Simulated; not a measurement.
## Carriers in ZnBr2

How do electrons and holes move in ZnBr2? Find the band edges, their curvature and the transport coefficients against doping.

Calculated with an electronic-structure code; DFT PBEsol, scalar-relativistic, plane waves, PAW; PAW set soft_1.

Most raw output is cut from this account.

## (1) The starting structure

The structure is monoclinic, space group C2/m (No. 12). Conventional cell: a = 6.321 Å, b = 4.281 Å, c = 7.066 Å, α = 90.00°, β = 100.11°, γ = 90.00°. Nearest to Zn lie 6 Br at 2.42 to 2.86 Å. Nearest to Br lie 3 Zn at 2.42 to 2.86 Å. Farther neighbours and most contacts between anions are not listed.

## (2) A first look on a coarse mesh

A coarse mesh with broad smearing shows cheaply whether there is a gap and how far the cell is from rest. The later settings follow from it.

Contents of input.yaml:

```yaml
crystal:
  lattice:
    - [3.16047, -2.140532, 0.0]
    - [3.16047, 2.140532, 0.0]
    - [-1.24067, 0.0, 6.955843]
  atoms:
    - { symbol: Zn, position: [0.0, 0.0, 0.0] }
    - { symbol: Br, position: [0.266613, 0.266613, 0.791603] }
    - { symbol: Br, position: [0.733387, 0.733387, 0.208397] }
kpoints:
  mp_grid: { grid: [6, 6, 4] }
hamiltonian:
  xc: pbesol
  pseudopotentials: { kind: paw, paw: { folder: soft_1 }, xc_functional: pbe }
scf:
  occupations: { method: gaussian, width: 0.1 }
output:
  forces: true
  stress: true
  eigenvalues: true
```

Run with:

```console
> dft run input.yaml --threads 4 --pin off --max-ram 10240MiB --backend cpu --events-out ev --progress --plain --runs-dir out
```

It took 2 s on 4 threads of Arm Neoverse V1, shared host; peak memory 0.39 GiB; 5.7 s of CPU time.

This step gave:

```
free energy                         : -8756.1445 eV
pressure                            : -2.208 GPa
energy per atom                     : -2918.7148 eV
volume per atom                     : 31.37 Å³/atom
VBM k                               : 0, -0.5, -0.5
CBM k                               : 0, 0, 0
gap on the ground-state mesh        : 3.063 eV
direct gap on the ground-state mesh : 3.146 eV
```

Force by atom:

```tsv
atom	x (eV/Å)	y (eV/Å)	z (eV/Å)	size
Zn1	0.000	0.000	0.000	0.000
Br2	-0.059	0.000	0.215	0.223
Br3	0.059	0.000	-0.215	0.223
```

The cell starts stretched (-2.2 GPa), and the mesh shows a gap of 3.06 eV.

## (3) Relaxation, k-mesh 6×6×4

Gaps and masses hang on the geometry, which is therefore relaxed at this level first.

Changes to input.yaml since step 2:

```diff
@@ -15,3 +15,3 @@
 scf:
-  occupations: { method: gaussian, width: 0.1 }
+  occupations: { method: gaussian, width: 0.02 }
 output:
@@ -20 +20,6 @@
   eigenvalues: true
+relax:
+  adjacent_minimum: "off"
+  f_tol: 0.005
+  max_steps: 80
+  cell: { stress_tol: 0.05 }
```

Wall time 24 s (4 threads); peak memory 0.43 GiB.

Step by step:

```tsv
step	energy less that of the first step (eV)	largest force component (eV/Å)	pressure (GPa)	volume (Å³)
1	0.0000	0.2151	-2.21	94.11
2	-0.0828	0.1880	0.13	87.49
3	-0.1185	0.1876	0.68	82.33
4	-0.1701	0.0302	0.08	81.77
5	-0.1711	0.0037	-0.06	81.23
6	-0.1717	0.0121	0.03	80.24
7	-0.1726	0.0382	-0.10	78.36
8	-0.1728	0.0294	0.13	77.83
9	-0.1727	0.0170	0.12	78.66
10	-0.1731	0.0039	-0.01	78.40
11	-0.1733	0.0008	0.01	78.21
12	-0.1736	0.0120	0.06	77.76
13	-0.1736	0.0051	0.02	78.16
14	-0.1736	0.0056	0.00	78.30
15	-0.1735	0.0092	0.00	78.75
16	-0.1736	0.0012	0.00	78.40
17*	-0.1707	0.0016	-0.01	78.40
```

Relaxation steps marked * repeat the geometry before them on a plane-wave basis chosen anew for their cell, so energy and pressure can jump there. Relaxation step 15 was tried and not accepted.

Forces are held to the 4 operations that the run works with; a distortion that breaks them can't arise in this run.

```tsv
cell as run	before	after	change
a (Å)	3.817	3.717	-2.6 %
b (Å)	3.817	3.717	-2.6 %
c (Å)	7.066	6.889	-2.5 %
α (°)	98.36	105.49	+7.3 %
β (°)	98.36	105.49	+7.3 %
γ (°)	68.22	60.02	-12.0 %
volume (Å³/atom)	31.37	26.13	-16.7 %
```

The atoms that moved most (Å, as changes of fractional coordinates times the final cell):

```tsv
atom	dx	dy	dz	length
Br3	0.020	0.000	0.101	0.103
Br2	-0.020	0.000	-0.101	0.103
```

The relaxed structure:

```
Zn Br
1.0
     3.21204   -1.85874   -0.20290
     3.21204    1.85874   -0.20290
    -1.70748    0.00000    6.67406
Zn Br
1 2
Cartesian
  0.0000 0.0000 0.0000
  0.3412 0.0000 5.0742
  4.3754 0.0000 1.1941
```

Numbers from this step:

```yaml
free_energy: -8756.3151 eV
pressure: -0.01318 GPa
energy_per_atom: -2918.7717 eV
volume_per_atom: 26.13 Å³/atom
vbm_k: 0.1667, 0.1667, 0.25
cbm_k: -0.5, -0.5, 0
gap_on_the_ground_state_mesh: 3.215 eV
direct_gap_on_the_ground_state_mesh: 3.288 eV
```

The relaxation ends with a largest force component of 0.0016 eV/Å and a pressure of -0.01 GPa.

## (4) Relaxation, k-mesh 8×8×4

This relaxation starts from the cell in which the run before ended, with a plane-wave basis chosen for that cell.

input.yaml, the sections that differ from step 3:

```yaml
crystal:
  lattice:
    - [3.2120445141, -1.8587359723, -0.2029031211]
    - [3.2120445141, 1.8587359723, -0.2029031211]
    - [-1.7074832293, 0.0, 6.6740559768]
  atoms:
    - { symbol: Zn, position: [0.0, 0.0, 0.0] }
    - { symbol: Br, position: [0.2593805711, 0.2593805711, 0.7760570691] }
    - { symbol: Br, position: [0.7406194289, 0.7406194289, 0.2239429309] }
kpoints:
  mp_grid: { grid: [8, 8, 4] }
output:
  forces: true
  stress: true
  eigenvalues: true
  write_density: true
  write_potential: true
  elf: true
  volumetric_format: npy
# hamiltonian, scf, relax: as in step 3
```

It took 4.6 s on 4 threads; peak memory 0.43 GiB.

Little changed from the start: no atom moved by 0.005 Å and no cell edge by 0.1 %.

Numbers from this step:

| Item | Value |
| --- | --- |
| free energy | -8756.3165 eV |
| pressure | -0.02502 GPa |
| energy per atom | -2918.7722 eV |
| VBM k | 0.125, 0.125, 0.25 |
| gap on the ground-state mesh | 3.209 eV |
| direct gap on the ground-state mesh | 3.289 eV |

Between step 3 and this run (k-mesh 8×8×4) the value for the gap on the ground-state mesh moves from 3.22 eV to 3.21 eV.

## (5) Tight relaxation

The runs that follow take small differences, which need a base closer to rest than an ordinary relaxation gives.

input.yaml, the sections that differ from step 4:

```yaml
scf:
  occupations: { method: fixed }
output:
  forces: true
  stress: true
  eigenvalues: true
relax:
  adjacent_minimum: "off"
  f_tol: 0.001
  max_steps: 60
  cell: { stress_tol: 0.01 }
# crystal, kpoints, hamiltonian: as in step 4
```

Wall time 11 s (4 threads); peak memory 0.43 GiB; 41 s of CPU time.

The steps of the relaxation:

```tsv
step	energy less that of the first step (eV)	largest force component (eV/Å)	pressure (GPa)	volume (Å³)
1	0.0000	0.0020	-0.03	78.40
2	0.0000	0.0058	-0.01	78.26
3	-0.0001	0.0005	0.00	78.27
4	-0.0001	0.0003	0.00	78.20
5	-0.0001	0.0003	0.00	78.10
6*	0.0000	0.0003	0.00	78.10
```

Relaxation steps marked * repeat the geometry before them on a plane-wave basis chosen anew for their cell, so energy and pressure can jump there.

Forces are held to the 4 operations that the run works with; a distortion that breaks them can't arise in this run.

```tsv
cell as run	before	after	change
a (Å)	3.717	3.716	-0.0 %
b (Å)	3.717	3.716	-0.0 %
c (Å)	6.889	6.875	-0.2 %
α (°)	105.49	105.65	+0.2 %
β (°)	105.49	105.65	+0.2 %
γ (°)	60.02	60.00	-0.0 %
volume (Å³/atom)	26.13	26.03	-0.4 %
```

Final coordinates:

```
Zn Br
1.0
     3.21112   -1.85768   -0.20711
     3.21112    1.85768   -0.20711
    -1.71683    0.00000    6.65682
Zn Br
1 2
Direct
  0.00000 0.00000 0.00000
  0.25857 0.25857 0.77525
  0.74143 0.74143 0.22475
```

This step gave:

- pressure: -4.24e-4 GPa
- volume per atom: 26.03 Å³/atom
- gap on the ground-state mesh: 3.202 eV

## (6) Band mesh and path

A mesh of 14×14×6 points at fixed density shows where the extrema lie and feeds the interpolation.

Contents of input.yaml:

```yaml
crystal:
  lattice:
    - [3.2111248034, -1.857682072, -0.2071114301]
    - [3.2111248034, 1.857682072, -0.2071114301]
    - [-1.7168275368, 0.0, 6.6568150766]
  atoms:
    - { symbol: Zn, position: [0.0, 0.0, 0.0] }
    - { symbol: Br, position: [0.2585673126, 0.2585673126, 0.7752498159] }
    - { symbol: Br, position: [0.7414326874, 0.7414326874, 0.2247501841] }
kpoints:
  mp_grid: { grid: [8, 8, 4] }
  band_path:
    path:
      - [[0.0, 0.0, 0.0], [-0.34227954, 0.34227954, 0.0]]
      - [[-0.65772046, -0.34227954, 0.0], [-0.5, -0.5, 0.0], [0.0, 0.0, 0.0], [-0.5, -0.5, 0.5], [-0.68463325, -0.31536675, 0.5]]
      - [[-0.31536675, 0.31536675, 0.5], [0.0, 0.0, 0.5], [0.0, 0.0, 0.0]]
      - [[-0.5, 0.0, 0.5], [0.0, 0.0, 0.0], [-0.5, 0.0, 0.0]]
    npoints: 8
hamiltonian:
  xc: pbesol
  pseudopotentials: { kind: paw, paw: { folder: soft_1 }, xc_functional: pbe }
scf:
  occupations: { method: gaussian, width: 0.01 }
  n_extra_bands: 9
output:
  eigenvalues: true
  boltztrap: { nscf_kmesh: [14, 14, 6] }
checkpoint:
  read: start.run
  write: ck
  compress: false
  write_wavefunctions: false
  write_every: 100000
```

It took 6.4 s on 4 threads; peak memory 0.5 GiB; 24 s of CPU time.

The electronic bands at the labelled points (eV, zero at the Fermi level of the run; v1 is the highest filled band, c1 the lowest empty one):

```tsv
point	v4	v3	v2	v1	c1	c2	c3	c4
Γ	-1.94	-1.94	-1.68	-1.68	1.61	3.80	6.24	6.24
halfway	-3.92	-2.67	-2.44	-1.75	3.02	5.22	6.04	7.07
C	-4.48	-4.01	-2.29	-2.27	2.70	5.60	6.23	7.82
jump to C2	-4.48	-4.01	-2.29	-2.27	2.70	5.60	6.23	7.82
halfway	-3.90	-3.38	-2.25	-1.95	2.16	5.08	5.91	6.56
Y2	-3.32	-3.32	-1.88	-1.79	1.60	4.27	5.68	6.62
halfway	-3.13	-2.73	-1.95	-1.69	2.75	4.29	6.20	7.06
Γ	-1.94	-1.94	-1.68	-1.68	1.61	3.80	6.24	6.24
halfway	-3.19	-2.69	-2.07	-1.75	2.80	4.67	6.34	7.13
M2	-3.50	-3.25	-2.40	-1.91	2.08	4.82	6.49	6.62
halfway	-4.01	-3.71	-2.34	-2.25	2.67	6.07	6.48	6.53
D	-4.40	-3.96	-2.28	-2.27	2.68	5.41	6.37	7.80
jump to D2	-4.40	-3.96	-2.28	-2.27	2.68	5.41	6.37	7.80
halfway	-3.42	-2.65	-2.22	-2.12	2.93	5.33	6.26	6.33
A	-1.99	-1.99	-1.63	-1.63	2.65	3.80	6.33	6.33
halfway	-1.96	-1.96	-1.65	-1.65	2.14	3.81	6.29	6.29
Γ	-1.94	-1.94	-1.68	-1.68	1.61	3.80	6.24	6.24
jump to L2	-3.32	-3.32	-1.88	-1.79	1.60	4.27	5.68	6.62
halfway	-3.13	-2.73	-1.95	-1.69	2.75	4.29	6.20	7.06
Γ	-1.94	-1.94	-1.68	-1.68	1.61	3.80	6.24	6.24
halfway	-3.19	-2.69	-2.07	-1.75	2.80	4.67	6.34	7.13
V2	-3.51	-3.25	-2.40	-1.91	2.08	4.81	6.50	6.62
```

The path shows an indirect gap of 3.23 eV (valence top between D2 and A, conduction bottom at Y2). The least direct gap is 3.29 eV.

## (7) Search between mesh points

An extremum need not lie on a mesh point. Small steps around each candidate give slope and curvature, and a Newton step moves towards the true extremum.

input.yaml, the sections that differ from step 6:

```yaml
kpoints:
  mp_grid: { grid: [8, 8, 4] }
output:
  eigenvalues: true
  eigenstates:
    kpoints:
      - [0.142857143, 0.142857143, 0.333333333]
      - [0.178974689, 0.178974689, 0.314023091]
      - [0.121962621, 0.163751665, 0.333333333]
      - [0.14052763, 0.14052763, 0.408206731]
      - [0.153621446, 0.183170762, 0.31967893]
      - [0.183170762, 0.153621446, 0.31967893]
      - [0.16674889, 0.16674889, 0.372622417]
      - [0.170043319, 0.170043319, 0.266735443]
      [... 30 more points cut here ...]
# crystal, hamiltonian, scf, checkpoint: as in step 6
```

Run time: 2.3 s. Hardware: 4 threads; peak memory 0.41 GiB; 8.2 s of CPU time.

## (8) Search between mesh points

input.yaml, the sections that differ from step 7:

```yaml
output:
  eigenvalues: true
  eigenstates:
    kpoints:
      - [0.120489589, 0.120489589, 0.321610227]
      - [0.132528771, 0.132528771, 0.315173479]
      - [0.113524748, 0.12745443, 0.321610227]
      - [0.119713085, 0.119713085, 0.346568026]
      - [0.12407769, 0.133927462, 0.317058759]
      - [0.133927462, 0.12407769, 0.317058759]
      - [0.128453505, 0.128453505, 0.334706588]
      - [0.129551648, 0.129551648, 0.29941093]
      [... 30 more points cut here ...]
# crystal, kpoints, hamiltonian, scf, checkpoint: as in step 7
```

Wall time 2.3 s (4 threads); peak memory 0.41 GiB; 8.3 s of CPU time.

## (9) Curvature at the band edges

Central differences along 13 directions give the curvature at each extremum. Two step lengths are used, which the caption names.

input.yaml, the sections that differ from step 8:

```yaml
output:
  eigenvalues: true
  eigenstates:
    kpoints:
      - [-0.5, -0.5, 0.0]
      - [-0.495911469, -0.495911469, -0.002185933]
      - [-0.502365274, -0.497634726, 0.0]
      - [-0.500263702, -0.500263702, 0.00847572]
      - [-0.498781473, -0.49543647, -0.001545688]
      - [-0.49543647, -0.498781473, -0.001545688]
      - [-0.497295438, -0.497295438, 0.004447551]
      - [-0.496922506, -0.496922506, -0.007538927]
      [... 257 more points cut here ...]
# crystal, kpoints, hamiltonian, scf, checkpoint: as in step 8
```

The job ended after 5.3 s (4 threads; peak memory 0.46 GiB).

Numbers from this step:

```yaml
gap: 3.200 eV
least_direct_gap_at_the_extrema: 3.289 eV
```

Principal masses from central differences at 0.008 and 0.03 1/Å; none where several bands meet, where no mass tensor could be fitted or where the gap at the point is too small for a parabola. Band extrema:

```tsv
band	point	k1	k2	k3	valleys in the zone	degeneracy	E - E_VBM (eV)	direct gap there (eV)	m1 (m_e)	m2 (m_e)	m3 (m_e)	DOS mass of one valley (m_e)	conductivity mass (m_e)	non-parabolicity (1/eV)
conduction	Y_2	-0.5	-0.5	0	1	1	3.2	3.391	0.352	0.559	0.868	0.555	0.519	-
conduction	L_2	0	-0.5	-0.5	2	1	3.2	3.391	0.353	0.56	0.87	0.556	0.52	-
conduction	Γ	0	0	0	1	1	3.212	3.289	0.246	0.246	0.32	0.268	0.267	-
valence	(0.12,0.12,0.31)	0.1222	0.1222	0.3127	2	1	0	4.498	0.379	3.4	6.33	2.01	0.971	-
valence	(0,0.12,-0.44)	0	0.1222	-0.4356	4	1	-4.00e-4	4.5	0.379	3.38	6.38	2.01	0.97	-
```

Cartesian directions of the cell. Directional masses, by row:

```tsv
band	point	branch from the edge	offset from the edge (eV)	m along 100 (m_e)	m along 010 (m_e)	m along 001 (m_e)	m along 110 (m_e)	m along 101 (m_e)	m along 011 (m_e)	m along 111 (m_e)
conduction	Y_2	1	0	0.594	0.352	0.797	0.443	0.584	0.488	0.48
conduction	L_2	1	0	0.398	0.514	0.766	0.587	0.586	0.698	0.768
conduction	Γ	1	0	0.246	0.246	0.32	0.246	0.283	0.278	0.269
valence	(0.12,0.12,0.31)	1	0	3.39	0.378	6.26	0.685	4.11	0.716	0.961
valence	(0,0.12,-0.44)	1	0	0.489	1.14	5.85	2.24	1.03	1.76	3.37
```

The refined gap is 3.200 eV, within a few meV of the value on the ground-state mesh.

(Continued in part 2 of 2.)

[Launcher and loader lines and one remark on files are left out of these logs.]

[Logs are printed without paths, hosts, clocks, repeated set-up lines and the standing remarks that a program may print on its own settings, such as how far it seeks lower states.]

[Hosts, paths, dates, database ids (printed as entryN), source tags and the programs' standing remarks are cut or masked in the printed files.]
